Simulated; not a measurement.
# The (110) face of CsCl-type BaZn (8-atom slab): surface electronic structure, part 5 of 5

Wanted: the bands by layer, the work function or ionisation potential, and valence spectra of the (110) face of CsCl-type BaZn (8-atom slab).

DFT, PBEsol, plane-wave PAW, default files, scalar-relativistic (the session's first sound run).

So far, work function, upper face (eV): step 2 (relaxing the atoms, PBEsol) 2.64; step 4 (with spin–orbit coupling, PBEsol spin-orbit) 2.64; step 5 (core holes, PBEsol) 2.63; step 6 (maps in the surface zone, PBEsol) 2.64; step 7 (spin texture, PBEsol spin-orbit) 2.64.

## 8. Other settings

This step: DFT, PBEsol, plane-wave PAW, default files, scalar-relativistic; changed: magnetization = {"spin_polarized": true}, hamiltonian.dispersion = "d4", scf.occupations.width = 0.3.

Other settings are tried.

The input, input.yaml:

```yaml
crystal:
  lattice:
    - [4.07851334, 0.0, 0.0]
    - [0.0, 5.7678888797, 0.0]
    - [0.0, 0.0, 22.6518333196]
  atoms:
    - { symbol: Ba, position: [1.0, 0.0, 0.6845816797], spin: 2.0 }
    - { symbol: Zn, position: [0.5, 0.5, 0.676183694], spin: 2.0 }
    - { symbol: Ba, position: [1.0, 0.5, 0.56365808], spin: 1.0 }
    - { symbol: Zn, position: [0.5, 0.0, 0.56365808], spin: 3.0 }
    - { symbol: Ba, position: [1.0, 0.0, 0.43634192], spin: 3.0 }
    - { symbol: Zn, position: [0.5, 0.5, 0.43634192], spin: 3.0 }
    - { symbol: Ba, position: [1.0, 0.5, 0.3154183203], spin: 2.0 }
    - { symbol: Zn, position: [0.5, 0.0, 0.323816306], spin: 1.0 }
kpoints:
  mp_grid: { grid: [10, 8, 1] }
scf:
  occupations: { method: fermi_dirac, width: 0.3 }
  n_extra_bands: 16
hamiltonian:
  xc: pbesol
  pseudopotentials: { kind: paw }
  dispersion: d4
output:
  forces: true
  write_potential: true
  volumetric_format: []
  dos:
    projected: true
    de: 0.05
    e_range: [-30, 12]
    method: { smearing: { sigma: 0.15, scheme: gaussian } }
magnetization:
  spin_polarized: true
```

On the command line:

```console
$ dft run input.yaml --threads 4 --pin off --max-ram 12288MiB --backend cpu --events-out ev --progress --plain --runs-dir out
```

Numbers of over 12 decimals in the logs are rounded to 6 here.

Output:

```text
Warning: the band count 60 (scf.n_extra_bands) hosts the net moment |M| = 17.0000 μB (N_el = 88) but caps the reachable moment at 2·n_bands − N_el = 32.0000 μB, below the 63 bands that the automatic rule leaves for it — a moment growing past the seed, or the majority channel's smearing tail, pins there with fewer empty majority states than that count leaves; raise or omit scf.n_extra_bands unless the cap is intended
[...]
Crystal: 8 atoms, lattice volume = 532.871 Å³
Basis set: ecut = 420 eV, 10413 PW (Γ), exchange–correlation on 60×80×320 points (8 copies of the dense FFT grid, shifted against one another)
Bands: 60, of which v1, the nominal top of the filled ones, is band 44 counted from 1 (43 counted from 0)
Symmetry: 4 space group operations
[...]
k-points: 30 of 80
[...]
Starting moments: Σ|m| = 17 μB on 8 of 8 sites
[...]
SCF iter   1: F=—  HF=-36571.194840 eV  |F-HF|=—  |Δ(HF+E_count)|=         —  Δρ=1.02e-1 (↑1.02e-1 ↓8.67e-2)  dr2=1.43e1  dr2_m=4.33e1  M=2.405 μB ∫|m|=2.405 μB  β_m=0.30  ethr=3.10e-3  ⟨swp⟩=12.4  Hψ=22694  notcnv=0
[...]
spin=Collinear: LDOS preconditioning applied to the charge; magnetization (m = ρ↑ − ρ↓) channel mixes plain (no charge-response kernel on spin).
SCF iter   2: F=—  HF=-36572.809564 eV  |F-HF|=—  |Δ(HF+E_count)|=    1.61e0  Δρ=6.81e-2 (↑6.81e-2 ↓6.80e-2)  dr2=5.80e0  dr2_m=2.25e1  M=1.908 μB ∫|m|=1.908 μB  β_m=0.30  ethr=3.10e-3  ⟨swp⟩=2.8  Hψ=6929  notcnv=0
[...]
SCF iter   7: F=—  HF=-36575.243894 eV  |F-HF|=—  |Δ(HF+E_count)|=   1.15e-1  Δρ=1.26e-2 (↑1.26e-2 ↓1.26e-2)  dr2=1.31e-4  dr2_m=7.76e-1  M=0.703 μB ∫|m|=0.703 μB  β_m=0.30  ethr=1.77e-5  ⟨swp⟩=2.6  Hψ=6011  notcnv=0
[...]
spin-set hold released at iteration 7 (site moments contracting): the magnetisation degrees of freedom join the quasi-Newton model from the next iteration; the mixer history was flushed
SCF iter   8: F=—  HF=-36575.306354 eV  |F-HF|=—  |Δ(HF+E_count)|=   6.25e-2  Δρ=9.02e-3 (↑9.02e-3 ↓8.98e-3)  dr2=8.35e-5  dr2_m=3.96e-1  M=0.583 μB ∫|m|=0.583 μB  β_m=0.65  ethr=1.49e-7  ⟨swp⟩=2.9  Hψ=7311  notcnv=0
[...]
SCF iter  16: F=-36575.386675 eV  HF=-36575.386675 eV  |F-HF|=1.92e-9  |Δ(HF+E_count)|=   1.83e-8  Δρ=3.49e-7 (↑3.49e-7 ↓3.19e-7)  dr2=1.33e-9  dr2_m=6.62e-11  M=0.000 μB ∫|m|=0.000 μB  ethr=1.00e-12  ⟨swp⟩=8.1  Hψ=22757  notcnv=0
SCF 1 converged in 16 iterations: F = -36575.386675 eV  dr2 = 1.33e-9
[...]
WARN: the starting moments were not kept: the SCF closed with an absolute magnetisation of 7.0e-5 μB, where they sum to 17 μB in size (8 sites). That is at most 0.1 of that sum. Measured as dr2_m measures the in/out step, that magnetisation stands 7.1e-11 eV from none, at or under the dr2_threshold of 1.0e-7 eV: it is no larger than a step whose dr2_m would equal this threshold. The system may hold no moment; this SC [...]
[...]
SCF converged after 16 iterations
Magnetization: 0.0000 μB (44.0000 up, 44.0000 down)
Absolute magnetization: 0.0001 μB (∫|ρ↑−ρ↓|, with the PAW one-centre terms)
[...]
Per-site moments (μB) at R_I (Å): [(4.563233586161651e-6, 1.408641), (2.741967104358147e-6, 1.346515), (-1.0383876075431736e-6, 1.346515), (-1.975591976829111e-6, 1.408641), (-1.3488215946811444e-6, 1.346515), (-2.4095245485934534e-6, 1.408641), (4.028169643324964e-6, 1.408641), (1.9137348516080213e-6, 1.346515)]
Free energy (F): -36575.386675 eV
[...]
Internal energy: -36573.272500 eV  (E = F + TS)
E sigma→0 (E₀):  -36574.329587 eV
Entropy (-TS):   -2.114175 eV (-264.272 meV/atom)
Fermi energy:    2.617262 eV
[...]
--- Forces (eV/Å), atoms counted from 1 ---
  atom   1  Ba     0.00000000     0.00000000     0.03455219
  atom   2  Zn     0.00000000     0.00000000     0.06509197
  atom   3  Ba     0.00000000     0.00000000    -0.32303769
  atom   4  Zn     0.00000000     0.00000000     0.05211914
  atom   5  Ba     0.00000000     0.00000000     0.32303772
  atom   6  Zn     0.00000000     0.00000000    -0.05211870
  atom   7  Ba     0.00000000     0.00000000    -0.03455197
  atom   8  Zn     0.00000000     0.00000000    -0.06509319
  max |Σ_I F_I| component: 5.24e-7 eV/Å
--- Band table (eV; the first three rows and the last of 60) ---
  k-point 0 ↑: bands = [... 40 lower, 2.2209, 2.4240, 2.9120, 2.9621, 3.0016, 3.0835, 3.3766, 3.4859, ... 12 higher]
  k-point 1 ↑: bands = [... 40 lower, 1.9342, 2.1877, 2.6480, 2.9117, 3.2223, 3.2522, 3.3553, 3.5015, ... 12 higher]
  k-point 2 ↑: bands = [... 40 lower, 1.4132, 1.7858, 2.1616, 2.8082, 3.2360, 3.4463, 3.5930, 3.5931, ... 12 higher]
  k-point 29 ↓: bands = [... 40 lower, 2.2718, 2.2718, 2.6911, 2.6911, 3.0543, 3.0543, 3.7143, 3.7143, ... 12 higher]
```

Wall time 58 s (4 threads of Intel Xeon 6975P-C (Granite Rapids), shared host); peak memory 2 GiB; 3.7 min of CPU time.

Residual by cycle:

cycle, log10 residual and a bar from the least value:
```
        1        1.2 ##############################
        2        0.8 #############################
        4       -1.4 ######################
        5       -1.5 ######################
        6       -1.8 #####################
        8       -4.1 ###############
        9       -4.9 ############
       11       -4.4 ##############
       12       -4.9 ############
       13       -5.8 ##########
       15       -9.1 
       16       -8.9 #
```

The run finished with changed settings (magnetization = {"spin_polarized": true}, hamiltonian.dispersion = "d4" and scf.occupations.width = 0.3); it serves as a test.

The two runs compared:

```tsv
quantity	this run	sound run	difference
smearing term TS (eV)	2.1142	0.056079	2.06
Fermi energy (eV)	2.6173	2.7040	-0.0867
gap by band count (eV)	-1.1110	-1.0836	-0.0275
magnetization (μB)	3.163e-5	0	3.2e-5
absolute magnetization (μB)	7.102e-5	0	7.1e-5
symmetry operations	4	8	-4
share of occupied states in no projected shell (of the occupied states in the window)	0.0544	0.0546	-2.0e-4
DOS at the Fermi level (states/eV/cell)	6.6928	6.8519	-0.159
work function, upper face (eV)	2.8283	2.64	0.188
work function, lower face (eV)	2.8283	2.64	0.188
```

The two runs differ clearly in the work function, upper face: 2.83 eV against 2.64 eV.

## 9. Summary of results

```json
{"work function": "2.64 eV", "Zn 3d centre of the filled part above −10 eV, from the plotted curve, layer 3": "-6.87 eV", "Zn 3d centre of the filled part above −10 eV, from the plotted curve, layer 1": "-7.03 eV", "Ba core shifts among the listed atoms, from the last listed one": "+0.00 to +0.55 eV", "Zn core shifts among the listed atoms, from the last listed one": "+0.00 to +0.18 eV"}
```

**Reading.** The Fermi level of the (110) face of CsCl-type BaZn (8-atom slab) lies 2.64 eV below the vacuum. Only the strongest levels a point were stored, too few to count surface states. Core shifts: Ba +0.00 to +0.55 eV; Zn +0.00 to +0.18 eV. Among the sites run, the most bound Ba 3d level is that of Ba1 (layer 1), bonded to 6 Zn and 4 Ba; the least bound, 0.55 eV shallower, that of Ba5 (layer 2), bonded to 8 Zn and 6 Ba. Among the sites run, the most bound Zn 2p level is that of Zn3 (layer 1), bonded to 6 Ba; the least bound, 0.18 eV shallower, that of Zn7 (layer 2), bonded to 8 Ba. At 21.2 eV the valence spectrum has its highest listed peaks within 10.8 eV at 0.3 eV (Ba 5d*) and 7.0 eV (Zn 3d). At 1486.7 eV the valence spectrum has its highest listed peak within 13 eV at 7.0 eV (Zn 3d). The shell named is the one with most of the intensity, cross sections included, not always the one with most states there. In the main run, from 1486.7 eV towards hard X-rays the Ba 5s share grows by 15 points, as its cross section falls more slowly with photon energy than those of the shells it gains on. With spin-orbit coupling on, the work function stays within 0.02 eV. The structure comes from a computed Materials Project entry, not from a measurement. Semilocal functionals put filled localised shells such as Zn 3d too near the top of the filled states. Small or evenly spaced maxima in the DOS and spectra can be ripples of the k-mesh or the slab's few quantum-well levels. The slab's own atoms span 8.4 Å, so bulk bands appear as a few quantum-well levels, and states of the two faces can mix.

[Logs are printed without paths, hosts, clocks, repeated set-up lines and the standing remarks that a program may print on its own settings, such as how far it seeks lower states.]

[Hosts, paths, dates, database ids (printed as entryN), source tags and the programs' standing remarks are cut or masked in the printed files.]

[Maps of the electrostatic potential energy from the program leave out the sawtooth potential of an applied field or a dipole correction, so their vacuum need not be flat; work functions include it.]
